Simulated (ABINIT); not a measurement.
# CaO (Fm-3m): G0W0 in ABINIT against the plane-wave cutoff

Aim: move the plane-wave cutoff of a G0W0 run on CaO (Fm-3m) over a wide range.

Main program and level: ABINIT 10.8.3; PBE and many-body steps on it, plane waves.

**1. Set-up**

Symmetry: Fm-3m, No. 225, cubic system. Conventional cell: a = 4.807 Å, b = 4.807 Å, c = 4.807 Å, α = 90.00°, β = 90.00°, γ = 90.00°. Ca has 6 O at 2.40 Å nearest. Nearest to O lie 6 Ca at 2.40 Å. Farther neighbours and most contacts between anions are not listed.

The cell and positions are those that the Materials Project relaxed with its own functionals (PBE, PBE+U or r2SCAN), kept fixed.

**2. Empty states on the mesh, 4×4×4 mesh, 98 bands**

This step: ABINIT 10.8.3; DFT, PBE, plane waves, norm-conserving pseudopotentials.

The sums over transitions need many empty states on a uniform mesh; this step solves for them.

Input file run.abi:

```
acell 3*1.0 Angstrom
rprim 
  -0.000000000000 2.403555696000 2.403555696000
  2.403555696000 -0.000000000000 2.403555696000
  2.403555696000 2.403555696000 -0.000000000000
ntypat 2
znucl 20 8
natom 2
typat 1 2
xred 
  0.000000000000 0.000000000000 0.000000000000
  0.500000000000 0.500000000000 0.500000000000
pp_dirpath "pseudos"
pseudos "Ca.upf, O.upf"
ecut 36
ngkpt 4 4 4
nshiftk 1
shiftk 0 0 0
kptopt 1
chksymbreak 0
irdden 1
istwfk *1
nband 98
prtvol 0
optdriver 6
gwr_task "HDIAGO"
paral_kgb 0
occopt 1
indata_prefix "in"
outdata_prefix "out"
tmpdata_prefix "tmp"
```

Run with:

```
> OMP_NUM_THREADS=1 mpirun -n 4 abinit run.abi > log
```

Numbers of over 12 decimals in the logs are rounded to 6 here.

The log of the run:

```text
.Version 10.8.3 of ABINIT. v10.8.2 released Aug 2026.

 Symmetries : space group Fm -3 m (#225); Bravais cF (face-center cubic)
[... echo of the input left out ...]
== DATASET  1 ==================================================================
-   mpi_nproc: 4, omp_nthreads: 1 (-1 if OMP is not activated)

--- !DatasetInfo
iteration_state: {dtset: 1, }
dimensions: {natom: 2, nkpt: 8, mband: 98, nsppol: 1, nspinor: 1, nspden: 1, mpw: 1964, }
cutoff_energies: {ecut:  36.0, pawecutdg:  -1.0, }
[...]
Indirect band gap semiconductor
 Fundamental gap:     3.662 (eV)
   VBM:     5.095 (eV) at k: [ 0.0000E+00,  0.0000E+00,  0.0000E+00]
   CBM:     8.757 (eV) at k: [ 5.0000E-01,  5.0000E-01,  0.0000E+00]
 Direct gap:         4.035 (eV) at k: [ 5.0000E-01,  5.0000E-01,  0.0000E+00]

== END DATASET(S) ==============================================================
================================================================================

 -outvars: echo values of variables after computation  --------
           etotal      0.0000000000E+00
            nband          98
             nkpt           8
          spgroup         225
 [... the other variables as echoed above ...]

 Calculation completed.
```

It took 13 s on 4 MPI ranks of Arm Neoverse V2, shared host; peak memory 1.1 GiB.

This step gave:

```
gap                                                           : 3.662 eV
k of the valence top                                          : 0, 0, 0
k of the conduction bottom                                    : 0.5, 0.5, 0
least direct gap                                              : 4.035 eV
k points computed                                             : 8
lowest point of the top converged band, above the valence top : 104.9958 eV
```

On this mesh the gap is 3.662 eV.

The density comes from a self-consistent run that is not shown.

**3. Empty states on the mesh, 4×4×4 mesh, 36 bands**

run.abi, as its differences from that of step 2:

```diff
@@ -14,3 +14,3 @@
 pseudos "Ca.upf, O.upf"
-ecut 36
+ecut 22
 ngkpt 4 4 4
@@ -22,3 +22,3 @@
 istwfk *1
-nband 98
+nband 36
 prtvol 0
```

The log of the run:

```text
[banner, memory and clock lines left out]
.Version 10.8.3 of ABINIT. v10.8.2 released Aug 2026.

 Symmetries : space group Fm -3 m (#225); Bravais cF (face-center cubic)
[... echo of the input left out ...]
== DATASET  1 ==================================================================
-   mpi_nproc: 4, omp_nthreads: 1 (-1 if OMP is not activated)

--- !DatasetInfo
iteration_state: {dtset: 1, }
dimensions: {natom: 2, nkpt: 8, mband: 36, nsppol: 1, nspinor: 1, nspden: 1, mpw: 941, }
cutoff_energies: {ecut:  22.0, pawecutdg:  -1.0, }
[...]
Integrated=    1.6000E+01

 === KS gaps after direct diagonalization ===
 Indirect band gap semiconductor
 Fundamental gap:     3.704 (eV)
   VBM:     5.086 (eV) at k: [ 0.0000E+00,  0.0000E+00,  0.0000E+00]
   CBM:     8.790 (eV) at k: [ 5.0000E-01,  5.0000E-01,  0.0000E+00]
 Direct gap:         4.056 (eV) at k: [ 5.0000E-01,  5.0000E-01,  0.0000E+00]

== END DATASET(S) ==============================================================

 -outvars: echo values of variables after computation  --------
           etotal      0.0000000000E+00
            nband          36
             nkpt           8
          spgroup         225
 [... the other variables as echoed above ...]

 Calculation completed.
```

The job ended after 3.6 s (4 MPI ranks; peak memory 0.43 GiB).

This step gave:

| Quantity | Value |
| --- | --- |
| gap | 3.704 eV |
| k of the valence top | 0, 0, 0 |
| k of the conduction bottom | 0.5, 0.5, 0 |
| least direct gap | 4.056 eV |
| k points computed | 8 |
| lowest point of the top converged band, above the valence top | 35.77 eV |

On this mesh the gap is 3.704 eV.

**4. Empty states on the mesh, 4×4×4 mesh, 32 bands**

run.abi, as its differences from that of step 3:

```diff
@@ -14,3 +14,3 @@
 pseudos "Ca.upf, O.upf"
-ecut 22
+ecut 29
 ngkpt 4 4 4
@@ -20,10 +20,10 @@
 chksymbreak 0
+iscf -2
 irdden 1
 istwfk *1
-nband 36
+nband 32
+nbdbuf 4
+tolwfr 1e-09
+nstep 60
 prtvol 0
-optdriver 6
-gwr_task "HDIAGO"
-paral_kgb 0
-occopt 1
 indata_prefix "in"
```

The log of the run:

```text
.Version 10.8.3 of ABINIT. v10.8.2 released Aug 2026.

 Symmetries : space group Fm -3 m (#225); Bravais cF (face-center cubic)
[... echo of the input left out ...]
== DATASET  1 ==================================================================
-   mpi_nproc: 4, omp_nthreads: 1 (-1 if OMP is not activated)

--- !DatasetInfo
iteration_state: {dtset: 1, }
dimensions: {natom: 2, nkpt: 8, mband: 32, nsppol: 1, nspinor: 1, nspden: 1, mpw: 1411, }
cutoff_energies: {ecut:  29.0, pawecutdg:  -1.0, }
[...]
1.01125    1.01125    1.19629    1.19629    1.19629    1.21528    1.21528    1.21700
   1.21700    1.21700    1.53710    1.70464    1.70464    1.70464    1.85034    1.85034
 prteigrs : prtvol=0 or 1, do not print more k-points.

== END DATASET(S) ==============================================================
================================================================================

 -outvars: echo values of variables after computation  --------
            nband          32
             nkpt           8
          spgroup         225
 [... the other variables as echoed above ...]

 Calculation completed.
```

It took 2.6 s on 4 MPI ranks; peak memory 0.06 GiB.

This step gave:

```
gap                                                           : 3.669 eV
k of the valence top                                          : 0, 0, 0
k of the conduction bottom                                    : 0.5, 0.5, 0
least direct gap                                              : 4.035 eV
k points computed                                             : 8
lowest point of the top converged band, above the valence top : 35.64 eV
```

On this mesh the gap is 3.669 eV.

**5. Empty states on the mesh, 4×4×4 mesh, 32 bands**

run.abi, as its differences from that of step 4:

```diff
@@ -14,3 +14,3 @@
 pseudos "Ca.upf, O.upf"
-ecut 29
+ecut 45
 ngkpt 4 4 4
```

The log of the run:

```text
.Version 10.8.3 of ABINIT. v10.8.2 released Aug 2026.

 Symmetries : space group Fm -3 m (#225); Bravais cF (face-center cubic)
[... echo of the input left out ...]
== DATASET  1 ==================================================================
-   mpi_nproc: 4, omp_nthreads: 1 (-1 if OMP is not activated)

--- !DatasetInfo
iteration_state: {dtset: 1, }
dimensions: {natom: 2, nkpt: 8, mband: 32, nsppol: 1, nspinor: 1, nspden: 1, mpw: 2733, }
cutoff_energies: {ecut:  45.0, pawecutdg:  -1.0, }
[...]
1.01110    1.01110    1.19620    1.19620    1.19620    1.21505    1.21505    1.21569
   1.21569    1.21569    1.53719    1.70454    1.70454    1.70454    1.85023    1.85023
 prteigrs : prtvol=0 or 1, do not print more k-points.

== END DATASET(S) ==============================================================
================================================================================

 -outvars: echo values of variables after computation  --------
            nband          32
             nkpt           8
          spgroup         225
 [... the other variables as echoed above ...]

 Calculation completed.
```

The job ended after 4 s (4 MPI ranks; peak memory 0.26 GiB; 16 s of CPU time).

Numbers from this step:

```
gap                                                           : 3.661 eV
k of the valence top                                          : 0, 0, 0
k of the conduction bottom                                    : 0.5, 0.5, 0
least direct gap                                              : 4.034 eV
k points computed                                             : 8
lowest point of the top converged band, above the valence top : 35.60 eV
```

On this mesh the gap is 3.661 eV.

**6. Screening, 4×4×4 mesh, 28 bands, screening to 130.6 eV**

The RPA dielectric matrix is built and inverted for each q.

This step: RPA screening on PBE, plane waves, norm-conserving pseudopotentials.

run.abi, as its differences from that of step 5:

```diff
@@ -14,3 +14,3 @@
 pseudos "Ca.upf, O.upf"
-ecut 45
+ecut 22
 ngkpt 4 4 4
@@ -20,10 +20,11 @@
 chksymbreak 0
-iscf -2
-irdden 1
 istwfk *1
-nband 32
-nbdbuf 4
-tolwfr 1e-09
-nstep 60
-prtvol 0
+occopt 1
+irdwfk 1
+optdriver 3
+nband 28
+ecuteps 4.8
+inclvkb 2
+awtr 1
+symchi 1
 indata_prefix "in"
```

The log of the run:

```text
.Version 10.8.3 of ABINIT. v10.8.2 released Aug 2026.

 Symmetries : space group Fm -3 m (#225); Bravais cF (face-center cubic)
[... echo of the input left out ...]
== DATASET  1 ==================================================================
-   mpi_nproc: 4, omp_nthreads: 1 (-1 if OMP is not activated)

--- !DatasetInfo
iteration_state: {dtset: 1, }
dimensions: {natom: 2, nkpt: 8, mband: 28, nsppol: 1, nspinor: 1, nspden: 1, mpw: 941, }
cutoff_energies: {ecut:  22.0, pawecutdg:  -1.0, }
electrons: {nelect:   1.60000000E+01, charge:   0.00000000E+00, occopt:   1.00000000E+00, tsmear:   1.00000000E-02, }

 SCREENING: Calculation of the susceptibility and dielectric matrices

 Based on a program developped by R.W. Godby, V. Olevano, G. Onida, and L. Reining.
 Incorporated in ABINIT by V. Olevano, G.-M. Rignanese, and M. Torrent.
.Using double precision arithmetic ; gwpc =  8

[... cell and pseudopotentials left out ...]
--------------------------------------------------------------------------------

 ==== K-mesh for the wavefunctions ====
 Number of points in the irreducible wedge :     8
[... list of points left out ...]
 Together with 48 symmetry operations and time-reversal symmetry
 yields    64 points in the full Brillouin Zone.

 ==== Q-mesh for the screening function ====
 Number of points in the irreducible wedge :     8
[... list of points left out ...]
 Together with 48 symmetry operations and time-reversal symmetry
 yields    64 points in the full Brillouin Zone.

 setmesh: FFT mesh size selected  =    20x   20x   20
          total number of points  =         8000

 vcoul_init : cutoff-mode = AUXILIARY_FUNCTION
 q-points for optical limit:   1
     1)      0.000010    0.000020    0.000030

- screening: taking advantage of time-reversal symmetry
- Maximum band index for partially occupied states nbvw = 8
- Remaining bands to be divided among processors   nbcw = 20
- Number of bands treated by each node ~5

 Number of electrons calculated from density =   16.0000; Expected =   16.0000
 average of density, n =  0.085375
 r_s =    1.4088
 omega_plasma =   28.1852 [eV]

 calculating chi0 at frequencies [eV] :
  1    0.000000E+00    0.000000E+00
  2    0.000000E+00    2.818519E+01

--------------------------------------------------------------------------------
  q-point number  1        q = ( 0.000000, 0.000000, 0.000000) [r.l.u.]
--------------------------------------------------------------------------------
[... chi0 elements left out ...]
 For q-point:  0.000010 0.000020 0.000030
  dielectric constant =   3.6805
  dielectric constant without local fields =   4.0317

  Average fulfillment of the sum rule on Im[epsilon] for q-point    1 :     34.43  [%]
[... wings left out ...]
  q-point number  2        q = ( 0.250000, 0.000000, 0.000000) [r.l.u.]
--------------------------------------------------------------------------------
[... chi0 elements left out ...]
  Average fulfillment of the sum rule on Im[epsilon] for q-point    2 :     58.59  [%]

 [... 6 further q-points ...]
```

Wall time 2.5 s (4 MPI ranks); peak memory 0.08 GiB; 9.7 s of CPU time.

This step gave:

```yaml
eps_infinity_with_local_fields_on_this_mesh_along_the_program_s_q_direction: 3.680
the_same_without_local_fields: 4.032
plasma_frequency: 28.19 eV
plane_waves_in_the_screening_matrix: 113
```

Local fields lower ε∞ by 9 %. On a Γ-centred mesh this coarse the value itself is usually too large, while a short band sum pulls it down.

**7. 22 Ha**

This step: G0W0 on PBE, plane waves, norm-conserving pseudopotentials.

run.abi, as its differences from that of step 6:

```diff
@@ -23,8 +23,17 @@
 irdwfk 1
-optdriver 3
+optdriver 4
 nband 28
+gwcalctyp 0
+ecutsigx 22
+symsigma 1
+nkptgw 2
+kptgw 
+  0.0000000000 0.0000000000 0.0000000000
+  0.5000000000 0.5000000000 0.0000000000
+bdgw 
+  6 12
+  7 10
 ecuteps 4.8
-inclvkb 2
-awtr 1
-symchi 1
+irdscr 1
+ppmodel 1
 indata_prefix "in"
```

The log of the run:

```text
.Version 10.8.3 of ABINIT. v10.8.2 released Aug 2026.

 Symmetries : space group Fm -3 m (#225); Bravais cF (face-center cubic)
[... echo of the input left out ...]
== DATASET  1 ==================================================================
-   mpi_nproc: 4, omp_nthreads: 1 (-1 if OMP is not activated)

--- !DatasetInfo
iteration_state: {dtset: 1, }
dimensions: {natom: 2, nkpt: 8, mband: 28, nsppol: 1, nspinor: 1, nspden: 1, mpw: 941, }
cutoff_energies: {ecut:  22.0, pawecutdg:  -1.0, }
electrons: {nelect:   1.60000000E+01, charge:   0.00000000E+00, occopt:   1.00000000E+00, tsmear:   1.00000000E-02, }

 SIGMA: Calculation of the GW corrections

 Based on a program developped by R.W. Godby, V. Olevano, G. Onida, and L. Reining.
 Incorporated in ABINIT by V. Olevano, G.-M. Rignanese, and M. Torrent.
.Using double precision arithmetic ; gwpc =  8

[... cell and pseudopotentials left out ...]
--------------------------------------------------------------------------------

 ==== K-mesh for the wavefunctions ====
 Number of points in the irreducible wedge :     8
[... list of points left out ...]
 Together with 48 symmetry operations and time-reversal symmetry
 yields    64 points in the full Brillouin Zone.

 ==== Q-mesh for screening function ====
 Number of points in the irreducible wedge :     8
[... list of points left out ...]
 Together with 48 symmetry operations and time-reversal symmetry
 yields    64 points in the full Brillouin Zone.

 vcoul_init : cutoff-mode = AUXILIARY_FUNCTION
 q-points for optical limit:   1
     1)      0.000010    0.000020    0.000030
 setmesh: FFT mesh size selected  =    27x   27x   27
          total number of points  =        19683

 Number of electrons calculated from density =   16.0000; Expected =   16.0000
 average of density, n =  0.085375
 r_s =    1.4088
 omega_plasma =   28.1852 [eV]

 === KS Band Gaps ===
  >>>> For spin  1
   Minimum direct gap =   4.0559 [eV], located at k-point      :   0.5000  0.5000  0.0000
   Fundamental gap    =   3.7038 [eV], Top of valence bands at :   0.0000  0.0000  0.0000
                                       Bottom of conduction at :   0.5000  0.5000  0.0000
 SIGMA fundamental parameters:
 PLASMON POLE MODEL  1
 number of plane-waves for SigmaX                  941
 number of plane-waves for SigmaC and W            113
 number of plane-waves for wavefunctions           941
 number of bands                                    28
 number of independent spin polarizations            1
 number of spinorial components                      1
 number of k-points in IBZ                           8
 number of q-points in IBZ                           8
 number of symmetry operations                      48
 number of k-points in BZ                           64
 number of q-points in BZ                           64
 number of frequencies for dSigma/dE                 9
 frequency step for dSigma/dE [eV]                0.25
 number of omega for Sigma on real axis              0
 max omega for Sigma on real axis  [eV]           0.00
 zcut for avoiding poles [eV]                     0.10

 EPSILON^-1 parameters (SCR file):
 dimension of the eps^-1 matrix on file            113
 dimension of the eps^-1 matrix used               113
 number of plane-waves for wavefunctions           941
 number of bands                                    28
 number of q-points in IBZ                           8
 number of frequencies                               2
 number of real frequencies                          1
 number of imag frequencies                          1

 matrix elements of self-energy operator (all in [eV])

 Perturbative Calculation

--- !SelfEnergy_ee
iteration_state: {dtset: 1, }
kpoint     : [   0.000,    0.000,    0.000, ]
spin       : 1
KS_gap     :    4.712
QP_gap     :    6.010
Delta_QP_KS:    1.298
data: !SigmaeeData |
     Band     E0 <VxcDFT>   SigX SigC(E0)      Z dSigC/dE  Sig(E)    E-E0       E
        6   5.086 -19.314 -24.467   4.743   0.791  -0.264 -19.638  -0.324   4.762
        7   5.086 -19.314 -24.467   4.743   0.791  -0.264 -19.638  -0.324   4.762
        8   5.086 -19.314 -24.467   4.743   0.791  -0.264 -19.638  -0.324   4.762
        9   9.798 -10.846  -6.309  -3.390   0.849  -0.178  -9.873   0.974  10.772
       10  11.375 -13.857  -6.958  -3.813   0.844  -0.185 -11.253   2.604  13.979
       11  11.375 -13.858  -6.958  -3.813   0.844  -0.185 -11.253   2.604  13.979
       12  11.375 -13.858  -6.958  -3.813   0.844  -0.185 -11.253   2.604  13.979

--- !SelfEnergy_ee
iteration_state: {dtset: 1, }
kpoint     : [   0.500,    0.500,    0.000, ]
spin       : 1
KS_gap     :    4.056
QP_gap     :    6.297
Delta_QP_KS:    2.241
data: !SigmaeeData |
     Band     E0 <VxcDFT>   SigX SigC(E0)      Z dSigC/dE  Sig(E)    E-E0       E
        7   4.734 -18.836 -24.130   4.706   0.792  -0.263 -19.301  -0.466   4.268
        8   4.734 -18.835 -24.130   4.706   0.792  -0.263 -19.301  -0.466   4.268
        9   8.790 -11.404  -5.839  -3.483   0.853  -0.172  -9.629   1.775  10.565
       10  13.150 -16.017  -8.746  -3.820   0.836  -0.197 -13.133   2.884  16.034

== END DATASET(S) ==============================================================
================================================================================

 -outvars: echo values of variables after computation  --------
           etotal      0.0000000000E+00
            nband          28
             nkpt           8
          spgroup         225
 [... the other variables as echoed above ...]

 Calculation completed.
```

It took 2.3 s on 4 MPI ranks; peak memory 0.09 GiB; 8.8 s of CPU time.

This step gave:

```yaml
g0w0_gap_on_the_points_computed: 5.803 eV
starting_gap_on_the_mesh: 3.704 eV
k_of_the_valence_top: 0, 0, 0
k_of_the_conduction_bottom: 0.5, 0.5, 0
z_at_the_valence_top: 0.791
z_at_the_conduction_bottom: 0.853
least_direct_g0w0_gap_on_the_computed_points: 6.010 eV
```

[end of part 1 of 2]

[Paths, hosts, dates, memory and timing lines, banners, echoed tables and standing remarks are left out of the program output.]

[Logs are printed without paths, hosts, clocks, repeated set-up lines and the standing remarks that a program may print on its own settings, such as how far it seeks lower states.]

[Runs of the session that timed out or met a known fault of the program may be left out.]

[Hosts, paths, dates, database ids (printed as entryN), source tags and the programs' standing remarks are cut or masked in the printed files.]

[G0W0 gaps are taken among the corrected bands and points alone; a level outside them can change the order at an edge.]

[Where the unnamed code stands beside ABINIT at settings called matched, ABINIT's density can come from a denser mesh and the files from another edition; pairs whose starting gaps differed by over 0.03 eV were left out, so agreement reads better than it is.]
